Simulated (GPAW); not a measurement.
# The (100) face of wurtzite AlN (16-atom slab): surface electronic structure, part 2 of 3

How far below the vacuum do the levels of the (100) face of wurtzite AlN (16-atom slab) lie, and where along the normal do they sit?

GPAW 26.7.0; DFT, PBEsol, PAW datasets of GPAW, plane waves, scalar-relativistic.

So far: Set-up; Relaxing the atoms.

## (3) Layer-resolved bands, DOS and potential

The main run: bands along the zone's path, each state's share in the top and middle regions, the DOS and the planar potential.

The input, run.py:

```python
import json
import numpy as np
from ase import Atoms
from ase.parallel import paropen
from gpaw import GPAW, PW, FermiDirac, Mixer, MixerDif, setup_paths

setup_paths.insert(0, '.')
atoms = Atoms(['Al', 'N', 'Al', 'N', 'N', 'Al', 'Al', 'N', 'Al', 'N', 'Al', 'N', 'Al', 'N', 'N', 'Al'],
              cell=[[3.113, 0.0, 0.0], [0.0, 4.981, 0.0], [0.0, 0.0, 21.986457]],
              scaled_positions=[[1.0, 0.478403, 0.694594], [1.0, 0.124576, 0.703803], [0.5, 0.010901, 0.667367], [0.5, 0.628071, 0.665067], [0.5, 0.12, 0.581745], [0.5, 0.5, 0.581745], [1.0, 0.0, 0.540873], [1.0, 0.62, 0.540873], [1.0, 0.5, 0.459127], [1.0, 0.12, 0.459127], [0.5, 0.0, 0.418255], [0.5, 0.62, 0.418255], [0.5, 0.511059, 0.332627], [0.5, 0.128193, 0.334939], [1.0, 0.624897, 0.296204], [1.0, -0.021352, 0.305402]],
              pbc=(True, True, True))
params = dict(mode=PW(500),
              xc='PBEsol',
              kpts={'size': (8, 6, 1), 'gamma': True},
              occupations=FermiDirac(0.02),
              nbands=-13,
              maxiter=200,
              txt='gs.txt',
              mixer=Mixer(0.05, 8, 80))
atoms.calc = calc = GPAW(**params)
atoms.get_potential_energy()
ef = calc.get_fermi_level()
nk, ns = len(calc.get_ibz_k_points()), calc.get_number_of_spins()
out = dict(free=atoms.get_potential_energy(force_consistent=True), ef=ef, nel=calc.get_number_of_electrons(), cell=atoms.cell[:], frac=atoms.get_scaled_positions(wrap=False),
           eig=[[calc.get_eigenvalues(k, s) for k in range(nk)] for s in range(ns)], forces=atoms.get_forces(apply_constraint=False))
out['v'] = calc.get_electrostatic_potential().mean(axis=(0, 1))
out['site_potential'] = calc.get_atomic_electrostatic_potentials()
dos = calc.dos(shift_fermi_level=False)
e = ef + np.arange(-30, 12, 0.05)
out['e'], out['dos'] = e - ef, dos.raw_dos(e, width=0.12)
kpts = [[0.5, 0.0, 0.0], [0.458333, 0.0, 0.0], [0.416667, 0.0, 0.0], [0.375, 0.0, 0.0], ..., [0.5, 0.083333, 0.0]]  # list cut here
bands = calc.fixed_density(kpts=kpts, symmetry='off', txt='bands.txt', convergence={'bands': -3})
out['band_e'] = [[bands.get_eigenvalues(k, s) for k in range(len(kpts))] for s in range(ns)]
bands.write('bands.gpw', mode='all')
with paropen('out.json', 'w') as f:
    json.dump(out, f, default=lambda a: a.tolist())
```

Run with:

```sh
$ gpaw-setup -f PBEsol Al > setup.log
$ gpaw-setup -f PBEsol N > setup.log
$ OMP_NUM_THREADS=1 mpirun -n 4 gpaw python run.py > run.log
```

Numbers of over 12 decimals in the logs are rounded to 6 here.

The program printed:

```text
__  _  _
 | _ |_)|_||  |
 |__||  | ||/\| - 26.7.0

units:  Angstrom and eV
cores:  4
OpenMP: True

Versions:

Paths:

Git-hashes:

OMP_NUM_THREADS: 1

Environment variables:
  GPAW_CPUPY:          False
  GPAW_DEBUG:          False
  GPAW_MPI_BACKEND:    cgpaw
  GPAW_MPI_OPTIONS:    None
  GPAW_NO_C_EXTENSION: False
  GPAW_NO_GPU_MPI:     False
  GPAW_TRACE:          False
  GPAW_USE_GPUS:       False

Input parameters:
  mode=PW(ecut=500.0),
  kpts=MonkhorstPack(size=(8, 6, 1), gamma=True),
  maxiter=200,
  mixer=Pulay(name='pulay', nmaxold=8, beta=0.05, weight=80, sigma=0.015, g_ss=None),
  nbands=-13,
  occupations=Occupations(name='fermi-dirac', width=0.02, fixmagmom=False),
  xc=XC(name='PBEsol')

Diagonalizing LCAO Hamiltonian
Converting LCAO to pw mode
    .-------.
   /|       |
  / |       |
 *  |       |
 |  |       |
 |  |       |
 |  |       |
 |  |       |
 |  |       |
 |  |       |
 |Al|  N    |
 N  |       |
 |  |Al     |
 |  |  Al   |
 | N|N      |
 Al |       |
 |Al|       |
 N  |  N    |
 |  |       |
 |  AAlAl   |
 | N|       |
 |  |N      |
 |  |       |
 |  |       |
 |  |       |
 |  |       |
 |  |       |
 |  .-------.
 | /       /
 |/       /
 *-------*

Atoms  # Å, Bohr magnetons
|    | symbol |        x |         y |         z |    initial magnetic moments |
|----|--------|----------|-----------|-----------|-----------------------------|
|  0 |     Al | 3.113000 |  2.382925 | 15.271661 | ( 0.0000,  0.0000,  0.0000) |
|  1 |      N | 3.113000 |  0.620513 | 15.474134 | ( 0.0000,  0.0000,  0.0000) |
|  2 |     Al | 1.556500 |  0.054298 | 14.673036 | ( 0.0000,  0.0000,  0.0000) |
|  3 |      N | 1.556500 |  3.128422 | 14.622467 | ( 0.0000,  0.0000,  0.0000) |
|  4 |      N | 1.556500 |  0.597720 | 12.790511 | ( 0.0000,  0.0000,  0.0000) |
|  5 |     Al | 1.556500 |  2.490500 | 12.790511 | ( 0.0000,  0.0000,  0.0000) |
|  6 |     Al | 3.113000 |  0.000000 | 11.891881 | ( 0.0000,  0.0000,  0.0000) |
|  7 |      N | 3.113000 |  3.088220 | 11.891881 | ( 0.0000,  0.0000,  0.0000) |
|  8 |     Al | 3.113000 |  2.490500 | 10.094576 | ( 0.0000,  0.0000,  0.0000) |
|  9 |      N | 3.113000 |  0.597720 | 10.094576 | ( 0.0000,  0.0000,  0.0000) |
| 10 |     Al | 1.556500 |  0.000000 |  9.195946 | ( 0.0000,  0.0000,  0.0000) |
| 11 |      N | 1.556500 |  3.088220 |  9.195946 | ( 0.0000,  0.0000,  0.0000) |
| 12 |     Al | 1.556500 |  2.545585 |  7.313289 | ( 0.0000,  0.0000,  0.0000) |
| 13 |      N | 1.556500 |  0.638529 |  7.364122 | ( 0.0000,  0.0000,  0.0000) |
| 14 |      N | 3.113000 |  3.112612 |  6.512477 | ( 0.0000,  0.0000,  0.0000) |
| 15 |     Al | 3.113000 | -0.106354 |  6.714708 | ( 0.0000,  0.0000,  0.0000) |

Unit cell  # Å
| periodic |        x |        y |         z |   lengths |    angles |
|----------|----------|----------|-----------|-----------|-----------|
|      yes | 3.113000 | 0.000000 |  0.000000 |  3.113000 | 90.000000 |
|      yes | 0.000000 | 4.981000 |  0.000000 |  4.981000 | 90.000000 |
|      yes | 0.000000 | 0.000000 | 21.986457 | 21.986457 | 90.000000 |

Number of symmetries: 2
Symmetry operations  # r_c * U_cc + t_c -> r_c
|   | kind |            matrix            |
|---|------|------------------------------|
| 0 |  E   |  1, 0, 0,  0, 1, 0,  0, 0, 1 |
| 1 |  σ   | -1, 0, 0,  0, 1, 0,  0, 0, 1 |

BZ-sampling:
  Number of BZ points: 48
  Number of IBZ points: 20

  Monkhorst-Pack size: [8, 6, 1]
  Monkhorst-Pack shift: [0.0625, 0.083333, 0.0]

K-points  # in reciprocal-cell coordinates
|     |                                coordinates |     weight |
|-----|--------------------------------------------|------------|
|   0 | (  0.00000000,   0.00000000,   0.00000000) | 0.02083333 |
|   1 | (  0.00000000,   0.16666667,   0.00000000) | 0.04166667 |
|   2 | (  0.00000000,   0.33333333,   0.00000000) | 0.04166667 |
|   3 | (  0.00000000,   0.50000000,   0.00000000) | 0.02083333 |
|   4 | (  0.12500000,   0.00000000,   0.00000000) | 0.04166667 |
|   5 | (  0.12500000,   0.16666667,   0.00000000) | 0.08333333 |
|   6 | (  0.12500000,   0.33333333,   0.00000000) | 0.08333333 |
|   7 | (  0.12500000,   0.50000000,   0.00000000) | 0.04166667 |
|   8 | (  0.25000000,   0.00000000,   0.00000000) | 0.04166667 |
|   9 | (  0.25000000,   0.16666667,   0.00000000) | 0.08333333 |
| ... |                                            |            |
|  19 | (  0.50000000,   0.50000000,   0.00000000) | 0.02083333 |

Plane wave coefficients: 8693
Cutoff: 500.0 eV

Spin-components: 1 (collinear spins)
Bands:           45
Projectors:      80
Spin-degeneracy: 2
Datatype:        complex128

  Storage: CPU
  Wave functions: 125_179_200 bytes (31_294_800 per core)
  Projectors: 97_361_600 bytes (24_340_400 per core)

Parallelization:
  kpt:    4
  domain: 1
  band:   1

Density:
  Valence electrons: 64.0
  Components: 1
  Grid points: [ 18  27 120]
  Charge: 0.0  # |e|

Potential:
  Grid points: [ 18  27 120]

species:
  Al:
    name:    Aluminium
    Z:       13.0
    valence: 3
    core:    10
    charge:  0.0  # [|e|]
    compensation charges:
      type: gauss
      rc: 0.34  # [Å]
      lmax: 2
    cutoffs:
      filter: 1.91  # [Å]
      core: 2.36  # [Å]
    projectors
    | kind |    occ | energy [eV] | rcut [Å] |
    |------|--------|-------------|----------|
    |   3s |  2.000 |      -7.715 |    1.085 |
    |   3p |  1.000 |      -2.689 |    1.085 |
    |    s |        |      19.497 |    1.085 |
    |    p |        |      24.522 |    1.085 |
    |    d |        |       0.000 |    1.085 |

    Using partial waves for Al as LCAO basis

  N:
    name:    Nitrogen
    Z:       7.0
    valence: 5
    core:    2
    charge:  0.0  # [|e|]
    compensation charges:
      type: gauss
      rc: 0.18  # [Å]
      lmax: 2
    cutoffs:
      filter: 1.11  # [Å]
      core: 0.96  # [Å]
    projectors
    | kind |    occ | energy [eV] | rcut [Å] |
    |------|--------|-------------|----------|
    |   2s |  2.000 |     -18.455 |    0.603 |
    |   2p |  3.000 |      -7.035 |    0.529 |
    |    s |        |       8.756 |    0.603 |
    |    p |        |      20.177 |    0.529 |
    |    d |        |       0.000 |    0.577 |

    Using partial waves for N as LCAO basis

Reference energy: -64528.782533  # eV

eigensolver:
  PPCG
  Converge bands: occupied
  niter=2

density mixing:
  Pulay-Mixer
  Linear mixing parameters: 0.05
  Old densities: 8
  Fourier metric: weight=80, sigma=0.015

occupation numbers:
  Fermi-Dirac:
    width: 0.0200  # eV

poisson solver:
  ecut: 4000.0  # eV

xc functional:
  name: PBEsol with 2 nearest neighbor stencil

Initialization done in: 2.307 s

convergence criteria:
- Maximum [total energy] change in last 3 cyles: 0.0005 eV / valence electron
- Maximum integral of absolute [dens]ity change: 0.0001 electrons / valence electron
- Maximum integral of absolute [eigenst]ate change: 4e-08 eV^2 / valence electron
maximum number of iterations: 200

SCF iterations
|iter     |     time |      energy | eigst |  dens |
|---------|----------|-------------|-------|-------|
|iter:   1|       0s | -132.279338 | -0.15 |       |
|iter:   2|       3s | -128.169393 | -1.49 | -0.55 |
|iter:   3|       7s | -115.828490 | -0.28 | -0.60 |
|iter:   4|      11s | -115.826978 | -2.11 | -1.09 |
|iter:   5|      15s | -115.677040 | -2.06 | -1.11 |
|iter:   6|      18s | -115.665219 | -2.46 | -1.41 |
|iter:   7|      22s | -115.639616 | -2.47 | -1.73 |
|iter:   8|      26s | -115.639833c| -3.67 | -2.23 |
|iter:   9|      30s | -115.637823c| -3.64 | -2.35 |
|iter:  10|      33s | -115.636761c| -4.48 | -2.66 |
|iter:  11|      37s | -115.636527c| -4.79 | -2.75 |
|iter:  12|      41s | -115.636518c| -5.27 | -3.00 |
|iter:  13|      45s | -115.636552c| -5.31 | -3.06 |
|iter:  14|      48s | -115.636546c| -6.65 | -3.52 |
|iter:  15|      52s | -115.636552c| -6.27 | -3.53 |
|iter:  16|      56s | -115.636550c| -7.09 | -4.01c|
|iter:  17|      58s | -115.636550c| -7.51c| -4.04c|

Converged in 17 steps
SCF loop duration: 61.451 s (3.615 s/step)
Energy contributions relative to reference atoms: (reference = -64528.782533)

Energy contributions:
  Kinetic:         113.950685
  Coulomb:         -91.646372
  Zero:             -0.539924
  External:          0.000000
  Xc:             -137.400938
  Entropy:          -0.000000
  Spinorbit:         0.000000
  ----------------------------
  Free energy:    -115.636550
  Extrapolated:   -115.636550

dipole moment: (-52.202868, -23.889283, -0.000271)  # |e|*Ang

Fermi level: 0.957
Eigenvalues  # (at kpt = [0.000, 0.000, 0.000])
| band index |      eig [eV] | occ [0-2] |
|------------|---------------|-----------|
|          0 |       -15.194 |     2.000 |
|        ... |               |           |
|         24 |        -0.578 |     2.000 |
|         25 |        -0.507 |     2.000 |
|         26 |        -0.364 |     2.000 |
|         27 |        -0.198 |     2.000 |
|         28 |        -0.063 |     2.000 |
|         29 |         0.018 |     2.000 |
|         30 |         0.044 |     2.000 |
|         31 |         0.152 |     2.000 |
|         32 |         2.807 |     0.000 |
|         33 |         3.152 |     0.000 |
|         34 |         5.104 |     0.000 |
|         35 |         5.491 |     0.000 |
|         36 |         5.635 |     0.000 |
|         37 |         5.847 |     0.000 |
|         38 |         5.985 |     0.000 |
|         39 |         6.493 |     0.000 |
|        ... |               |           |
|         44 |         7.732 |     0.000 |

Gap: 2.580 eV
Transition (v -> c):
  (s=0, k=4, n=31, [0.12, 0.00, 0.00]) -> (s=0, k=0, n=32, [0.00, 0.00, 0.00])
Direct/indirect transitions are different
Direct gap: 2.655 eV
Transition at: (s=0, k=0, n=31, [0.00, 0.00, 0.00])

Forces  # eV/Ang
|       x |        y |        z |
|---------|----------|----------|
| 0.00000 |  0.00606 |  0.00340 |  # Al   0
| 0.00000 | -0.00984 | -0.00811 |  # N    1
| 0.00000 | -0.00698 |  0.00756 |  # Al   2
| 0.00000 | -0.01836 | -0.01529 |  # N    3
| 0.00000 | -0.13537 |  0.04799 |  # N    4
| 0.00000 | -0.00296 | -0.43484 |  # Al   5
| 0.00000 |  0.27882 |  0.34555 |  # Al   6
| 0.00000 | -0.12218 |  0.37501 |  # N    7
| 0.00000 |  0.27898 | -0.34616 |  # Al   8
| 0.00000 | -0.13925 | -0.37495 |  # N    9
| 0.00000 | -0.00215 |  0.43502 |  # Al  10
| 0.00000 | -0.11676 | -0.04759 |  # N   11
| 0.00000 | -0.00532 | -0.00694 |  # Al  12
| 0.00000 | -0.01656 |  0.01442 |  # N   13
| 0.00000 | -0.00942 |  0.00801 |  # N   14
| 0.00000 |  0.00826 | -0.00300 |  # Al  15

Force computation time: 0.824  # s

timing:  # [seconds]
  Total:  210.158  # ━━━━━━━━━━━━━━━━━━━━━━━━━━━━━━━━━━━━━━━━━━━━━━━━━━━━━━━━
  Init:     1.977  # ╸
  SCF:     61.451  # ━━━━━━━━━━━━━━━━╸
  Forces:   0.824  #

Max RSS: 475.371  # MiB
```

Elapsed: 3.5 min, on 4 MPI ranks of Arm Neoverse V2, shared host.

This step gave:

- free energy: -115.6365 eV
- Fermi energy: 0.9574 eV
- ionisation potential, upper face: 5.681 eV
- upper vacuum level less the lowest empty level (Kohn–Sham affinity): 3.101 eV
- ionisation potential, lower face: 5.681 eV

A(k,E), total over k along the path and E. Zero: valence-band maximum.

Values in eV⁻¹, 12 rows by 16 columns, each cell a mean:
```
3.4 2.6 2.0 2.6 3.2 3.7 3.7 3.6 3.4 3.2 3.0 3.4 3.8 3.9 3.3 3.5
1.3 1.4 1.2 1.1 1.4 1.6 1.8 1.6 1.4 0.5 0.5 1.1 1.6 1.5 1.2 1.1
1.2 1.3 1.6 1.5 0.8 0.5 1.1 1.6 1.6 1.6 1.5 1.5 1.5 1.5 1.5 1.3
0.1 0.1 0.2 0.3 1.1 1.4 0.8 0.3 0.3 0.2 0.2 0.1 0.2 0.2 0.2 0.1
0.1 0.1 0.2 0.2 0.2 0.3 0.2 0.2 0.2 0.2 0.2 0.2 0.2 0.2 0.2 0.1
1.4 1.5 1.7 1.9 2.4 3.0 2.4 2.0 1.9 1.7 1.7 1.7 1.7 1.7 1.6 1.4
2.2 3.1 3.8 4.6 5.9 5.9 6.3 5.9 5.4 5.3 4.5 3.8 3.9 3.9 2.9 2.0
5.1 4.1 3.8 4.3 3.6 4.0 4.4 5.5 6.0 4.8 4.8 5.7 5.7 5.3 5.2 5.3
3.5 3.9 4.2 3.8 3.1 2.1 2.7 2.3 2.4 3.1 2.8 2.3 2.4 2.8 4.0 4.0
5.6 5.3 4.5 3.4 2.7 2.5 1.5 2.6 3.1 3.7 4.0 2.3 0.7 0.6 2.0 4.8
2.7 2.8 2.7 2.4 2.2 2.3 3.0 2.3 1.9 2.0 2.9 4.8 5.3 4.9 4.3 2.9
0.4 0.3 0.2 0.4 0.9 1.0 0.5 0.3 0.3 0.2 0.2 0.4 1.1 1.6 0.9 0.4
```
Columns: k along the path (Å⁻¹) from 0 to 3.28 (not evenly spaced); rows upwards: E (eV) from -6.97 to 6.31.

A(k,E), top over k along the path and E. Zero: valence-band maximum.

Values in eV⁻¹, 12 rows by 16 columns, each cell a mean:
```
0.80 0.60 0.44 0.58 0.75 0.87 0.90 0.93 0.89 0.69 0.59 0.76 1.05 1.19 0.93 0.84
0.38 0.39 0.29 0.25 0.31 0.37 0.42 0.38 0.32 0.14 0.16 0.35 0.44 0.36 0.24 0.30
0.51 0.59 0.70 0.65 0.33 0.20 0.48 0.69 0.71 0.73 0.71 0.63 0.58 0.58 0.60 0.53
0.04 0.04 0.05 0.13 0.43 0.55 0.31 0.13 0.11 0.08 0.06 0.05 0.05 0.05 0.05 0.04
0.05 0.05 0.05 0.06 0.08 0.09 0.07 0.06 0.06 0.06 0.06 0.06 0.06 0.06 0.05 0.05
0.59 0.61 0.63 0.66 0.79 1.00 0.85 0.70 0.64 0.62 0.65 0.68 0.70 0.69 0.66 0.60
0.54 0.72 0.97 1.28 1.49 1.34 1.39 1.33 1.29 1.36 1.13 0.95 0.98 0.98 0.69 0.51
1.20 0.97 0.87 0.86 0.79 1.02 1.18 1.35 1.39 1.00 1.05 1.27 1.27 1.20 1.23 1.25
0.86 0.97 0.95 0.96 0.84 0.55 0.66 0.63 0.69 0.80 0.64 0.54 0.55 0.64 0.92 0.95
1.33 1.26 1.18 0.88 0.63 0.57 0.38 0.73 0.83 1.05 1.14 0.56 0.19 0.16 0.51 1.14
0.66 0.67 0.60 0.54 0.56 0.61 0.72 0.45 0.35 0.37 0.60 1.16 1.22 1.10 0.99 0.71
0.10 0.06 0.05 0.08 0.15 0.17 0.09 0.06 0.05 0.05 0.05 0.09 0.34 0.47 0.25 0.11
```
Columns: k along the path (Å⁻¹) from 0 to 3.28 (not evenly spaced); rows upwards: E (eV) from -6.97 to 6.31.

A(k,E), middle over k along the path and E. Zero: valence-band maximum.

Ten even steps from '0' (0.03 eV⁻¹) to '9' (3.70 eV⁻¹), each cell a mean:
```
1233221112112211233333444542222222211
4311101111222222211122111124443322234
0011111111111222112100000000111222100
0000000000000000000000000000000000000
0000000000000000000000000000000000000
0000000000000000000000000000000000000
0000000000000000000000000000000000000
0000000000000000000000000000000000000
0000000000000000000000000000000000000
0000000000000000000000000000000000000
0000001111222221111111100000000000000
0001233444566665433222111111111110000
3344433346655568999999887655666665433
6543334665444444568876666777766645676
3345445332333333531234322223344454223
3323444332211113121112332111222334643
5444443444333331113333223322100001245
5565444321111110022222233310000001345
2223543211111112311111234444321234432
3332112222222223222223222356677654333
0000000011222210000000000000122221100
0000000000000000000000000000000000000
```
Columns: k along the path (Å⁻¹) from 0 to 3.28 (not evenly spaced); rows upwards: E (eV) from -6.97 to 6.31.

(Continued in part 3 of 3.)

[Logs are printed without paths, hosts, clocks, repeated set-up lines and the standing remarks that a program may print on its own settings, such as how far it seeks lower states.]

[Hosts, paths, dates, database ids (printed as entryN), source tags and the programs' standing remarks are cut or masked in the printed files.]

[Maps of the electrostatic potential energy from the unnamed code leave out the sawtooth potential of an applied field or a dipole correction, so their vacuum need not be flat; work functions include it.]
